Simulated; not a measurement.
## A failed many-body run on P2Ru (Pnnm)

What is wrong with this input for P2Ru (Pnnm)?

Program: an electronic-structure code. Level of theory: G0W0 on LDA, plane waves, PAW; PAW set soft_1. Results are calculated unless marked as measured.

### Step 1. Set-up

It takes space group Pnnm (No. 58, orthorhombic). Conventional cell: a = 5.117 Å, b = 5.891 Å, c = 2.871 Å, α = 90.00°, β = 90.00°, γ = 90.00°. Nearest to P lie 1 P at 2.23 Å and 3 Ru at 2.35 to 2.37 Å. Nearest to Ru lie 6 P at 2.35 to 2.37 Å. Farther neighbours are not listed.

The cell and positions come from the Crystallography Open Database and are kept as given unless a step says otherwise.

### Step 2. First try

input.yaml reads:

```yaml
crystal:
  lattice:
    - [5.1169, 0.0, 0.0]
    - [0.0, 5.8915, 0.0]
    - [0.0, 0.0, 2.8709]
  atoms:
    - { symbol: P, position: [0.1617, 0.3727, 0.0] }
    - { symbol: P, position: [0.8383, 0.6273, 0.0] }
    - { symbol: P, position: [0.6617, 0.1273, 0.5] }
    - { symbol: P, position: [0.3383, 0.8727, 0.5] }
    - { symbol: Ru, position: [0.0, 0.0, 0.0] }
    - { symbol: Ru, position: [0.5, 0.5, 0.5] }
kpoints:
  mp_grid: { grid: [2, 2, 4] }
hamiltonian:
  xc: lda
  pseudopotentials: { kind: paw, paw: { folder: soft_1 }, xc_functional: pbe }
scf:
  occupations: { method: fixed }
gw:
  n_empty_bands: 140
  ecut_chi: 10
  qp_bands: [v2, c2]
  qp_kpoints: band_edges
  screening: { model: contour_deformation }
```

Run with:

```console
$ dft run input.yaml --threads 2 --pin off --max-ram 92160MiB --backend cuda --events-out ev --progress --plain --runs-dir out --devices 1 --max-vram 13GiB
```

Numbers of over 12 decimals in the logs are rounded to 6 here.

Output:

```text
GPUs: using 1 of 1 available (devices: 1).
Engine: dft, x86_64-unknown-linux-gnu
Pseudopotentials: kind: paw
Pseudopotential: P, paw, valence charge 5, recommended cutoff 420 eV (normal), soft_1/P.paw
Pseudopotential: Ru, paw, valence charge 16, recommended cutoff 420 eV (normal), soft_1/Ru.paw
Functional definition: SPW92
  exchange = slater_x
  correlation = pw_c
device memory: the entry about to start is reckoned to put 0.8 GiB on a device that reports 44.1 GiB free (of which the cap on the GPU budget leaves the run 13.0 GiB)
GPU FFT provider: cuFFT
GPU libraries: cuBLAS 13.8.2, cuFFT 12.4.0, cuSOLVER 12.3.4
Crystal: 6 atoms, lattice volume = 86.547 Å³
Basis set: ecut = 420 eV, 1671 PW (Γ)
Bands: 32, of which v1, the nominal top of the filled ones, is band 26 counted from 1 (25 counted from 0)
Symmetry: 8 space group operations
Space group: Pnnm (ITA 58), of the structure as read, at distance tolerance 4.4e-5 Å
k-points: 12 of 16
Non-local potential: P, projectors of the file, l = 0: 2, l = 1: 2, l = 2: 1
Non-local potential: Ru, projectors of the file, l = 0: 3, l = 1: 2, l = 2: 2, l = 3: 1
PAW form: soft (Blöchl's): semilocal exchange-correlation on the pseudo side does not see the compensation charge
PAW frozen core: P, regenerated for the run's functional, and the local potential with it (the file was generated under x = pbe(κ = 0.804, μ = 0.219515), c = pbe(β = 0.066725))
PAW frozen core: Ru, regenerated for the run's functional, and the local potential with it (the file was generated under x = pbe(κ = 0.804, μ = 0.219515), c = pbe(β = 0.066725))
PAW one-centre angular grid: P, 110 points (default); XC on 64 Gauss nodes
PAW one-centre angular grid: Ru, 590 points (default); XC on 64 Gauss nodes
Initial density: superposition of atomic densities (chi_scale 0.1, normalization cell, long waves kept (reshape's long-wave potential 0.00 eV rms))
Initial wavefunctions: pseudopotential atomic-orbital guess
GPU buffer pool allocated for 28800 grid points (all kernels)
GPU transforms: local potential and band sums: pruned to the plane-wave sphere, on 36×40×20
Functional: x = slater, c = lda
SCF iter   1: F=—  HF=-14426.421621 eV  |F-HF|=—  |Δ(HF+E_count)|=         —  Δρ=9.63e-2  dr2=7.88e0  ethr=3.10e-3  ⟨swp⟩=4.7  Hψ=1572  notcnv=0  defer=44
preconditioner: auto → Resta (q_TF=auto, 2.506 Å⁻¹)  ε∞=10.1  [insulator: Δε(μ)=0.679 eV  Ē_g=7.928 eV  n_scr=22 (ndim 8)  ℏωp=23.9 eV  f_vac=0.000  ε∞_Penn≈10.1]
SCF iter   2: F=—  HF=-14424.931754 eV  |F-HF|=—  |Δ(HF+E_count)|=    1.49e0  Δρ=3.81e-2  dr2=1.27e0  ethr=3.10e-3  ⟨swp⟩=2.7  Hψ=827  notcnv=0  defer=47
SCF iter   3: F=—  HF=-14424.717927 eV  |F-HF|=—  |Δ(HF+E_count)|=   2.14e-1  Δρ=2.24e-2  dr2=2.83e-1  ethr=2.44e-3  ⟨swp⟩=1.9  Hψ=506  notcnv=0  defer=44
SCF iter   4: F=—  HF=-14424.624541 eV  |F-HF|=—  |Δ(HF+E_count)|=   9.34e-2  Δρ=2.02e-3  dr2=3.06e-3  ethr=5.44e-4  ⟨swp⟩=2.5  Hψ=587  notcnv=0  defer=48
SCF iter   5: F=—  HF=-14424.624199 eV  |F-HF|=—  |Δ(HF+E_count)|=   3.42e-4  Δρ=4.76e-4  dr2=1.90e-4  ethr=5.89e-6  ⟨swp⟩=2.4  Hψ=601  notcnv=0  defer=48
SCF iter   6: F=—  HF=-14424.624174 eV  |F-HF|=—  |Δ(HF+E_count)|=   2.52e-5  Δρ=9.14e-5  dr2=1.16e-5  ethr=3.65e-7  ⟨swp⟩=2.8  Hψ=693  notcnv=0  defer=48
SCF iter   7: F=—  HF=-14424.624173 eV  |F-HF|=—  |Δ(HF+E_count)|=   1.42e-6  Δρ=1.28e-5  dr2=1.09e-7  ethr=2.23e-8  ⟨swp⟩=2.2  Hψ=503  notcnv=0  defer=46
SCF iter   8: F=-14424.624173 eV  HF=-14424.624173 eV  |F-HF|=1.70e-9  |Δ(HF+E_count)|=   9.50e-9  Δρ=2.29e-6  dr2=4.84e-9  ethr=1.92e-10  ⟨swp⟩=11.4  Hψ=1746  notcnv=0
SCF 1 converged in 8 iterations: F = -14424.624173 eV  dr2 = 4.84e-9
[...]
device memory: the entry about to start is reckoned to put 0.9 GiB on a device that reports 42.7 GiB free (of which the cap on the GPU budget leaves the run 13.0 GiB)
NSCF: frozen V_eff on 12 k-points, pencils in batches of 32, up to order 128
[...]
device memory: the entry about to start is reckoned to put 2.4 GiB on a device that reports 41.2 GiB free (of which the cap on the GPU budget leaves the run 13.0 GiB)
NSCF: frozen V_eff on 12 k-points
G₀W₀ screening: q 1/12
[... further progress lines ...]
SCF converged after 8 iterations
Free energy (F): -14424.624173 eV
Harris-Foulkes:  -14424.624173 eV  (|F-HF|=1.70e-9)
Internal energy: -14424.624173 eV  (E = F + TS)
E sigma→0 (E₀):  -14424.624173 eV
Fermi energy:    13.594663 eV
--- Per-component energies (eV) ---
  E_band       = -258.448482
  E_kinetic    = 1208.432221
  E_local      = -4242.592807  (includes V_loc(G=0)·N_el)
  E_nonlocal   = 967.714695
  E_hartree    = 1551.620490
  E_xc         = -633.040359
  E_vxc        = -682.350095  (∫ρ·V_xc dr)
  E_paw        = -8881.535822  (= ΣΔE_a)
  E_vpaw       = -612.897019  (= ΣTr[D̂ρ^β])
  E_aug_tail   = 0.001114  (compensation charges beyond the density's cutoff)
  E_ewald      = -4396.836480
  E_core_change = 1.612775  (= ΣΔE_core)
  E_smearing   = -0.000000  (= −TS)
  E_closure    = -0.000000  (closes the sum)
  Σ components = -14424.624173   (vs F -14424.624173, Δ=0.00e0)
--- Band table (eV; the first three rows and the last of 12) ---
  k-point 0: bands = [... 22 lower, 12.3384, 12.7084, 13.0316, 13.2875, 15.1541, 16.6630, 17.0104, 17.5502, ... 2 higher]
  k-point 1: bands = [... 22 lower, 12.1704, 12.2348, 12.5198, 12.7025, 14.0259, 14.3799, 16.6738, 16.7652, ... 2 higher]
  k-point 2: bands = [... 22 lower, 12.4982, 12.4982, 12.6585, 12.6585, 14.7190, 14.7190, 16.6016, 16.6016, ... 2 higher]
  k-point 11: bands = [... 22 lower, 12.0212, 12.0212, 13.2983, 13.2983, 15.1041, 15.1041, 16.2749, 16.2749, ... 2 higher]
--- G₀W₀: contour deformation, 8 samples at zero and on the imaginary axis and 1 off it, 16 q-points, 140 empty bands' worth ---
  eigenvalues of the whole cell's RPA ε∞ on this k-mesh (on a slab, of 1 + 4πα/V) = 15.1007, 29.1041, 35.7944; static W/v taken at q = 0 is 0.036830
  gw.qp_kpoints: band_edges: 10 of 12 stored k-points solved, in 1 pass; an edge of the gap read off the rows below is read off those points alone
    valence top: of the k-points left out ik 3 came nearest to being solved in a further pass, in band 26 (counted from 1, as in the quasiparticle table): it holds the edge there only if its correction is more favourable than any solved in that band by at least 0.648 eV; those differ by 0.323 eV
    conduction bottom: of the k-points left out ik 8 came nearest to being solved in a further pass, in band 27 (counted from 1, as in the quasiparticle table): it holds the edge there only if its correction is more favourable than any solved in that band by at least 1.512 eV; those differ by 0.376 eV
    ik  band        ε_KS         Σx   Σc(E_QP)       V_xc       Z   E_QP_lin       E_QP  E_QP is
     0    25     13.0316   -27.0698     3.6644   -23.8324  0.7801    13.4547    13.4587  root
     0    26     13.2875   -27.6619     3.6291   -24.4406  0.7845    13.6922    13.6953  root
     0    27     15.1541   -10.8676    -3.0167   -15.0882  0.8143    16.3834    16.3579  root
     0    28     16.6630   -10.4612    -3.6888   -15.5617  0.7983    18.0943    18.0747  root
     1    25     12.5198   -20.5399     2.6275   -18.6187  0.7999    13.2181    13.2261  root
     1    26     12.7025   -19.5161     2.7720   -17.4115  0.8014    13.3633    13.3699  root
     1    27     14.0259   -17.9155    -2.5118   -21.6257  0.8030    15.2593    15.2243  root
     1    28     14.3799   -13.8774    -3.0703   -18.1703  0.8086    15.6263    15.6026  root
     2    25     12.6585   -22.5847     3.0192   -20.1192  0.7976    13.2071    13.2121  root
     2    26     12.6585   -22.5847     3.0192   -20.1192  0.7976    13.2071    13.2121  root
     2    27     14.7190   -17.9143    -3.4384   -22.7758  0.7920    16.1574    16.1422  root
     2    28     14.7190   -17.9143    -3.4384   -22.7758  0.7920    16.1574    16.1422  root
     4    25     13.3217   -21.4883     2.6186   -19.5067  0.8050    13.9536    13.9586  root
     4    26     13.3217   -21.4883     2.6186   -19.5067  0.8050    13.9536    13.9586  root
[...]
10    28     14.7482   -15.3386    -3.1822   -19.8519  0.8099    16.1318    16.0793  root
    11    25     13.2983   -19.1223     2.5313   -17.2186  0.8111    13.9210    13.9260  root
    11    26     13.2983   -19.1223     2.5313   -17.2186  0.8111    13.9210    13.9260  root
    11    27     15.1041   -18.8150    -3.6007   -23.9204  0.7904    16.6383    16.6088  root
    11    28     15.1041   -18.8150    -3.6007   -23.9204  0.7904    16.6383    16.6088  root
```

Elapsed: 11 s, on 1 × NVIDIA H100 80GB HBM3 (shared by 6 runs) with 2 threads of AMD EPYC 7R13 (Zen 3), shared host; peak memory 1.1 GiB.

Reading the cycles: dr2 is the Hartree energy of the density residual (eV), the measure of convergence; HF is the Harris–Foulkes estimate of the energy, which meets the free energy F at convergence.

**Diagnosis.**

The run ended normally, though the input holds a fault or crude settings.

The fault: screening cutoff of 10 eV. Nearly all local fields and short-range correlation are left out.

It printed a gap of 0.90 eV, which is an artefact of the settings.

### Step 3. A better input

G0W0 replaces the xc potential by the self-energy, built once from these orbitals. Only a window of levels is corrected, while the sums run over the empty bands that the input names. This step takes PAW set soft_1 files.

Changes to input.yaml since step 2:

```diff
@@ -13,3 +13,3 @@
 kpoints:
-  mp_grid: { grid: [2, 2, 4] }
+  mp_grid: { grid: [4, 4, 6] }
 hamiltonian:
@@ -20,4 +20,4 @@
 gw:
-  n_empty_bands: 140
-  ecut_chi: 10
+  n_empty_bands: 258
+  ecut_chi: 120
   qp_bands: [v2, c2]
```

Output:

```text
GPUs: using 1 of 1 available (devices: 1).
[...]
GPU FFT provider: cuFFT
GPU libraries: cuBLAS 13.8.2, cuFFT 12.4.0, cuSOLVER 12.3.4
Crystal: 6 atoms, lattice volume = 86.547 Å³
Basis set: ecut = 420 eV, 1671 PW (Γ)
Bands: 32, of which v1, the nominal top of the filled ones, is band 26 counted from 1 (25 counted from 0)
[... 1 set-up line as in the run before ...]
[...]
k-points: 36 of 96
[...]
GPU buffer pool allocated for 28800 grid points (all kernels)
[...]
SCF iter   1: F=—  HF=-14426.516158 eV  |F-HF|=—  |Δ(HF+E_count)|=         —  Δρ=9.56e-2  dr2=7.77e0  ethr=3.10e-3  ⟨swp⟩=4.9  Hψ=4795  notcnv=0  defer=134
[...]
SCF iter   8: F=-14424.761857 eV  HF=-14424.761857 eV  |F-HF|=6.77e-10  |Δ(HF+E_count)|=   1.14e-8  Δρ=2.37e-6  dr2=4.03e-9  ethr=1.92e-10  ⟨swp⟩=11.2  Hψ=5081  notcnv=0
SCF 1 converged in 8 iterations: F = -14424.761857 eV  dr2 = 4.03e-9
[...]
0    25     13.0479   -26.8734     3.4371   -23.8110  0.7204    13.4197    13.4226  root
     0    26     13.3120   -27.4783     3.4408   -24.4309  0.7230    13.7026    13.7055  root
     0    27     15.1508   -11.1308    -3.6969   -15.0898  0.7647    15.4138    15.4128  root
     0    28     16.6615   -10.5999    -4.6385   -15.5661  0.7521    16.9897    16.9891  root
     1    25     12.4346   -24.0391     2.6527   -21.7196  0.7238    12.7651    12.7679  root
     1    26     12.9026   -25.3737     3.2485   -22.4165  0.7226    13.1919    13.1939  root
     1    27     14.1310   -15.9625    -2.9121   -19.3282  0.7545    14.5867    14.5847  root
     1    28     15.0057   -12.0701    -3.8520   -16.2668  0.7613    15.3522    15.3504  root
[...]
35    25     13.2976   -18.8233     1.5647   -17.2328  0.7640    13.2718    13.2718  root
    35    26     13.2976   -18.8233     1.5647   -17.2328  0.7640    13.2718    13.2718  root
    35    27     15.1270   -19.0132    -4.1993   -23.9160  0.7284    15.8435    15.8305  root
    35    28     15.1270   -19.0132    -4.1993   -23.9160  0.7284    15.8435    15.8305  root
[key lines of the parts left out:]
SCF converged after 8 iterations
Free energy (F): -14424.761857 eV
Fermi energy:    13.589279 eV
```

Wall time 55 s (1 × NVIDIA H100 80GB HBM3 (shared by 6 runs) with 2 threads); peak memory 1.8 GiB.

Numbers from this step:

* bands summed: 284
* RPA ε∞ on this mesh (eigenvalues): 17.24, 21.33, 22.20
* plane waves in the screening matrix: 267
* q-points in the mesh: 96
* G0W0 gap on the mesh: 0.8792 eV
* k of the valence top: 0, 0, 0
* k of the conduction bottom: 0, 0, 0.1667
* starting gap on the mesh: 0.5418 eV
* Z at the valence top: 0.7230
* Z at the conduction bottom: 0.7545
* least direct G0W0 gap on the computed points: 1.347 eV

The gap on the mesh goes from 0.54 eV to 0.88 eV, a correction of +0.34 eV, though a band edge has moved to another state.

### Step 4. Outcome

```
first try  : converged after 11 s
better run : G0W0 gap on the mesh 0.88 eV (4×4×6 mesh, 258 empty bands, screening to 120 eV, PAW set soft_1 files)
```

What this shows: The second run differs in: mesh, empty bands and screening cutoff (eV). Bands and cutoff are finite, so the gap is not at the basis limit. The miss can reach some tenths of an eV and take either sign; the mesh is an error of its own. The 4×4×6 mesh is coarse for this cell (its supercell is 17 Å along the shortest edge). The RPA ε∞ on it, from the LDA start, is 17.24, 21.33 and 22.20; such meshes misread the long-range screening, most where the gap is narrow. The runs have no spin polarisation. For a closed low-spin shell that is the natural state; where a d or f shell is open it is a constraint, and the gap is then not the crystal's own. With d states at the gap, one-shot GW leans hard on its start. The many-body steps are scalar-relativistic: spin-orbit coupling is not in them.

[Paths, hosts, dates, memory and timing lines, banners, echoed tables and standing remarks are left out of the program output.]

[Logs are printed without paths, hosts, clocks, repeated set-up lines and the standing remarks that a program may print on its own settings, such as how far it seeks lower states.]

[Runs of the session that timed out or met a known fault of the program may be left out.]

[Cells called generated may have been cut or substituted from an entry of the Crystallography Open Database or the Materials Project.]

[Hosts, paths, dates, database ids (printed as entryN), source tags and the programs' standing remarks are cut or masked in the printed files.]
